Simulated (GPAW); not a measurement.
# Optical response of CuI (Marshite)

Wanted: where CuI (Marshite) starts to absorb, how strongly, and its refractive index. The cell comes from an older database entry, whose edges can differ from later determinations, mostly by under a per cent.

Program: GPAW 26.7.0. Level of theory: DFT, LDA, plane-wave PAW (GPAW data sets), scalar-relativistic, RPA, optical limit. Results are calculated unless marked as measured.

This is a report of a sequence of runs, with most program output left out.

The database entry behind the starting cell differs from later determinations by our own check (about 0.15 % long (mineral sample)), so it need not match the best structure at ambient conditions.

## (1) Starting point

Symmetry: F-43m, No. 216, cubic system. Conventional cell: a = 6.063 Å, b = 6.063 Å, c = 6.063 Å, α = 90.00°, β = 90.00°, γ = 90.00°. I has 4 Cu at 2.63 Å nearest. Nearest to Cu lie 4 I at 2.63 Å. Farther neighbours and most contacts between anions are not listed.

Coordinates:

```cif
data_structure
_symmetry_space_group_name_H-M 'P 1'
_symmetry_Int_Tables_number 1
_cell_length_a 4.2872
_cell_length_b 4.2872
_cell_length_c 4.2872
_cell_angle_alpha 60.000
_cell_angle_beta 60.000
_cell_angle_gamma 60.000
_cell_volume 55.72
loop_
_atom_site_label
_atom_site_type_symbol
_atom_site_fract_x
_atom_site_fract_y
_atom_site_fract_z
_atom_site_occupancy
I1 I 0.00000 0.00000 0.00000 1
Cu2 Cu 0.75000 0.75000 0.75000 1
```

## (2) Ground state

The self-consistent density comes first; it also tells whether there is a gap, which decides the occupations and the need for a Drude term.

This step: DFT, LDA, plane-wave PAW (GPAW data sets), scalar-relativistic, ground state (GPAW 26.7.0).

gs.py reads:

```python
from ase import Atoms
from ase.dft.bandgap import bandgap
from gpaw import GPAW, PW, FermiDirac

atoms = Atoms(['I', 'Cu'],
              cell=[[0.00000000, 3.03150000, 3.03150000],
                    [3.03150000, 0.00000000, 3.03150000],
                    [3.03150000, 3.03150000, 0.00000000]],
              scaled_positions=[[0.00000000, 0.00000000, 0.00000000],
                                [0.75000000, 0.75000000, 0.75000000]],
              pbc=[True, True, True])
atoms.calc = GPAW(mode=PW(450), xc='LDA', kpts={'size': (6, 6, 6), 'gamma': True},
                  occupations=FermiDirac(0.05), maxiter=150, txt='gs.txt')
print('energy (eV)', atoms.get_potential_energy())
print('Fermi level (eV)', atoms.calc.get_fermi_level())
print('valence electrons', atoms.calc.get_number_of_electrons())
print('gap (eV)', bandgap(atoms.calc, output=None)[0])
print('direct gap (eV)', bandgap(atoms.calc, direct=True, output=None)[0])
atoms.calc.write('gs.gpw')
```

Command:

```console
$ OMP_NUM_THREADS=1 python gs.py
```

Wall time 4.8 s (1 thread of Arm Neoverse V2, shared host); peak memory 0.13 GiB.

Read-outs, printed or worked out from the files:

```
energy                 : -6.772 eV
Fermi energy           : 4.597 eV
gap on the k-mesh      : 0.9544 eV
direct gap on the mesh : 0.9544 eV
electrons              : 18
```

There is a gap, 0.95 eV on this mesh (points off the mesh can give less), so no carriers' term is needed.

## (3) Bands for the response

At the fixed density, many empty bands are solved on the mesh of the response, since the spectrum sums over them.

This step: DFT, LDA, plane-wave PAW (GPAW data sets), scalar-relativistic, bands at fixed density (GPAW 26.7.0).

nscf.py reads:

```python
from ase.dft.bandgap import bandgap
from gpaw import GPAW, FermiDirac

calc = GPAW('gs.gpw').fixed_density(kpts={'size': (16, 16, 16), 'gamma': True}, nbands=43, convergence={'bands': 37},
                                    occupations=FermiDirac(0.001), txt='nscf.txt')
print('gap (eV)', bandgap(calc, output=None)[0])
print('direct gap (eV)', bandgap(calc, direct=True, output=None)[0])
print('top band over the Fermi level (eV)', min(calc.get_eigenvalues(kpt=k)[36] for k in range(len(calc.get_ibz_k_points()))) - calc.get_fermi_level())
calc.write('full.gpw', mode='all')
```

Command:

```console
$ OMP_NUM_THREADS=1 python nscf.py
```

The job ended after 3.4 min (1 thread; peak memory 0.3 GiB).

## (4) Dielectric function, RPA

Transitions between filled and empty bands, summed over the zone, give the optical response, so mesh, band count and broadening shape it.

The induced potential is part of this response.

This step: DFT, LDA, plane-wave PAW (GPAW data sets), scalar-relativistic, RPA, optical limit (GPAW 26.7.0).

df.py reads:

```python
from gpaw.response.df import DielectricFunction

df = DielectricFunction('full.gpw', frequencies={'type': 'nonlinear', 'domega0': 0.03, 'omega2': 8},
                        ecut=50,
                        eta=0.1,
                        nbands=37,
                        txt='df.txt')
for direction in ['x']:
    df.get_dielectric_function(xc='RPA', direction=direction, filename=f'df_{direction}.csv')
```

Command:

```console
$ OMP_NUM_THREADS=1 python df.py
```

The job ended after 18 s (1 thread; peak memory 0.3 GiB).

Read-outs, printed or worked out from the files:

| Item | Value |
| --- | --- |
| electronic dielectric constant ε∞, mean over x, y and z (by symmetry where fewer were run) | 6.409 |

Some rows of df_x.csv (energy; Re and Im without local fields; Re and Im with them):

```text
0.000000, 7.052606, 0.000000, 6.408464, 0.000000
0.555532, 7.243223, 0.081832, 6.595026, 0.080614
1.143969, 7.898756, 0.642925, 7.236836, 0.649466
1.768324, 7.947104, 1.452102, 7.220674, 1.467799
2.431988, 8.428678, 2.394693, 7.591724, 2.380422
3.138794, 6.719240, 3.770596, 5.719345, 3.814633
3.893091, 8.292970, 4.522594, 6.757026, 4.281953
4.699832, 3.786857, 6.173128, 2.511480, 5.271761
5.564682, 6.467879, 6.016749, 4.489722, 4.024996
6.494155, 2.889357, 7.999350, 2.763449, 5.590775
7.495775, -3.265884, 5.162905, -2.329157, 5.393445
8.578281, -0.780688, 3.476592, -0.382979, 2.506881
9.751884, -2.032836, 2.820211, -0.818387, 2.984708
11.028587, -1.032404, 1.227178, -0.787605, 1.344005
12.422601, -0.463033, 1.082570, -0.189033, 1.064018
13.950874, -0.141933, 0.837853, 0.030061, 0.790463
15.633783, -0.029242, 0.627054, 0.159105, 0.622196
17.496047, 0.084181, 0.581620, 0.400905, 0.591811
19.567954, 0.276708, 0.335238, 0.422613, 0.353651
```

The Im ε, E ∥ x has structure finer than the step of the table below, so its rows give means over 0.5 eV, whole bins alone (the curve runs from 0 to 19.9 eV). Peaks (eV: height): 2.98: 4.86, 4.29: 8.63, 6.99: 8.49.

Sum at mesh points, not converged in k; values under the direct gap are tails of Lorentzian lines. Im ε, E ∥ x against photon energy; means over each step:

```csv
photon energy (eV),"Im ε, E ∥ x"
0.5,0.0765
1.0,0.525
1.5,1.16
2.0,1.57
2.5,2.70
3.0,4.21
3.5,3.68
4.0,5.10
4.5,6.98
5.0,4.34
5.5,4.09
6.0,6.09
6.5,6.24
7.0,7.59
7.5,5.00
8.0,2.96
8.5,2.64
9.0,2.86
9.5,3.08
10.0,2.59
10.5,1.88
11.0,1.41
11.5,1.18
12.0,1.13
12.5,1.05
13.0,0.991
13.5,0.836
14.0,0.780
14.5,0.688
15.0,0.687
15.5,0.648
16.0,0.574
16.5,0.539
17.0,0.520
17.5,0.578
18.0,0.537
18.5,0.474
19.0,0.377
19.5,0.353
```

Sum at mesh points, not converged in k. Reflectivity at normal incidence, E ∥ x against photon energy; read off at these points:

| photon energy (eV) | reflectivity at normal incidence, E ∥ x (%) |
| --- | --- |
| 0.00 | 18.8 |
| 0.50 | 19.2 |
| 1.00 | 20.2 |
| 1.50 | 20.5 |
| 2.00 | 20.9 |
| 2.50 | 23.4 |
| 2.70 | 25.7 |
| 3.00 | 24.9 |
| 3.50 | 22.6 |
| 4.00 | 25.7 |
| 4.33 | 33.5 |
| 4.50 | 31.7 |
| 5.00 | 20.4 |
| 5.50 | 19.8 |
| 6.00 | 28.4 |
| 6.50 | 26.1 |
| 7.00 | 39.9 |
| 7.15 | 42.5 |
| 7.50 | 44.2 |
| 7.61 | 45.5 |
| 8.00 | 32.9 |
| 8.50 | 27.8 |
| 9.00 | 23.7 |
| 9.50 | 27.6 |
| 10.00 | 35.2 |
| 10.50 | 36.4 |
| 11.00 | 34.9 |
| 11.50 | 30.9 |
| 12.00 | 23.9 |
| 12.50 | 21.9 |
| 13.00 | 22.2 |
| 13.50 | 20.8 |
| 14.00 | 16.8 |
| 14.50 | 15.9 |
| 15.00 | 14.2 |
| 15.50 | 13.4 |
| 16.00 | 12.2 |
| 16.50 | 9.03 |
| 17.00 | 8.77 |
| 17.50 | 6.92 |
| 18.00 | 9.31 |
| 18.50 | 9.68 |
| 19.00 | 7.52 |
| 19.50 | 5.41 |

Sum at mesh points, not converged in k; values under the direct gap are tails of Lorentzian lines. Table of loss function −Im 1/ε at q → 0, E ∥ x by energy loss; read off at these points:

```csv
energy loss (eV),"loss function −Im 1/ε at q → 0, E ∥ x"
0.00,0
0.50,0.00158
1.00,0.0106
1.50,0.0217
2.00,0.0284
2.50,0.0396
3.00,0.0798
3.50,0.0814
4.00,0.0649
4.50,0.129
5.00,0.189
5.50,0.120
6.00,0.123
6.50,0.143
7.00,0.119
7.50,0.157
8.00,0.315
8.50,0.370
9.00,0.344
9.50,0.311
10.00,0.322
10.50,0.409
11.00,0.538
11.50,0.681
12.00,0.789
12.50,0.894
13.00,0.977
13.50,1.17
14.00,1.24
14.50,1.49
15.00,1.43
15.50,1.48
16.00,1.58
16.13,1.59
16.50,1.44
17.00,1.44
17.50,1.16
18.00,1.47
18.50,1.58
18.62,1.65
19.00,1.49
19.50,1.18
```

The Im ε, E ∥ x has structure finer than the step of the table below, so its rows give means over 1 eV, whole bins alone (the curve runs from 0 to 19.9 eV). Peaks (eV: height): without local fields 3.0: 4.84, 4.3: 9.70, 6.0: 9.44, 6.7: 10.8; with local fields 3.0: 4.86, 4.3: 8.63, 7.0: 8.49.

Sum at mesh points, not converged in k; values under the direct gap are tails of Lorentzian lines. Table of Im ε, E ∥ x by photon energy; means over each step:

```
photon energy (eV)  without local fields  with local fields
                 1                 0.566              0.573
                 2                  1.65               1.65
                 3                  3.85               3.84
                 4                  5.96               5.48
                 5                  5.56               4.54
                 6                  8.15               5.63
                 7                  8.30               6.90
                 8                  3.71               3.22
                 9                  3.73               2.82
                10                  2.32               2.58
                11                  1.32               1.45
                12                  1.11               1.11
                13                 0.939              0.974
                14                 0.788              0.765
                15                 0.737              0.681
                16                 0.607              0.576
                17                 0.558              0.534
                18                 0.452              0.548
                19                 0.333              0.386
```

At chosen wavelengths:

```csv
wavelength (nm),n,k,R (%),1/α
1550,2.62,0.042,20.1,3.0 µm
532,2.77,0.406,23.0,104 nm
405,2.51,0.859,23.1,38 nm
365,2.54,0.736,22.3,39 nm
308,2.81,0.836,26.1,29 nm
248,1.85,1.083,20.4,18 nm
193,2.08,1.378,26.9,11 nm
```

Below the direct gap, k and the depth come from the tails of the Lorentzian lines, not from transitions.

Rows near the edge hang on the gap, which this functional as a rule makes too small, and phonon-assisted absorption is left out.

## (5) What came out

```
electronic dielectric constant ε∞, mean over x, y and z (by symmetry where fewer were run) (RPA) : 6.41
```

At this level (LDA, RPA) CuI has ε∞ = 6.41 and n = 2.62 at 1550 nm. On the mesh the gap is 0.95 eV and the least direct gap 0.95 eV. Local fields change the static value along x from 7.05 to 6.41 (-9 %). Excitons and phonon-assisted transitions are missing; LDA gaps are as a rule too small, which pulls the onset down and ε∞ up. Spin-orbit coupling is left out although heavy atoms are present. In this version of GPAW the matrix elements of the optical limit are incomplete, which can lower ε − 1 by up to a tenth where first-row anions or d states rule, and shift it by more in d metals. The sum runs over mesh points 0.11 Å⁻¹ apart with no interpolation, so peaks are partly noise of the mesh; over so small a direct gap single mesh points weigh heavily, so ε∞, n and their changes from run to run can be far off. Besides steps told in other documents, this task had 2 runs with a known fault of program or setting; those not told in a step above aren't shown.

[Machine, clock and banner lines and Python warnings are left out of the logs.]

[Logs are printed without paths, hosts, clocks, repeated set-up lines and the standing remarks that a program may print on its own settings, such as how far it seeks lower states.]

[Hosts, paths, dates, database ids (printed as entryN), source tags and the programs' standing remarks are cut or masked in the printed files.]
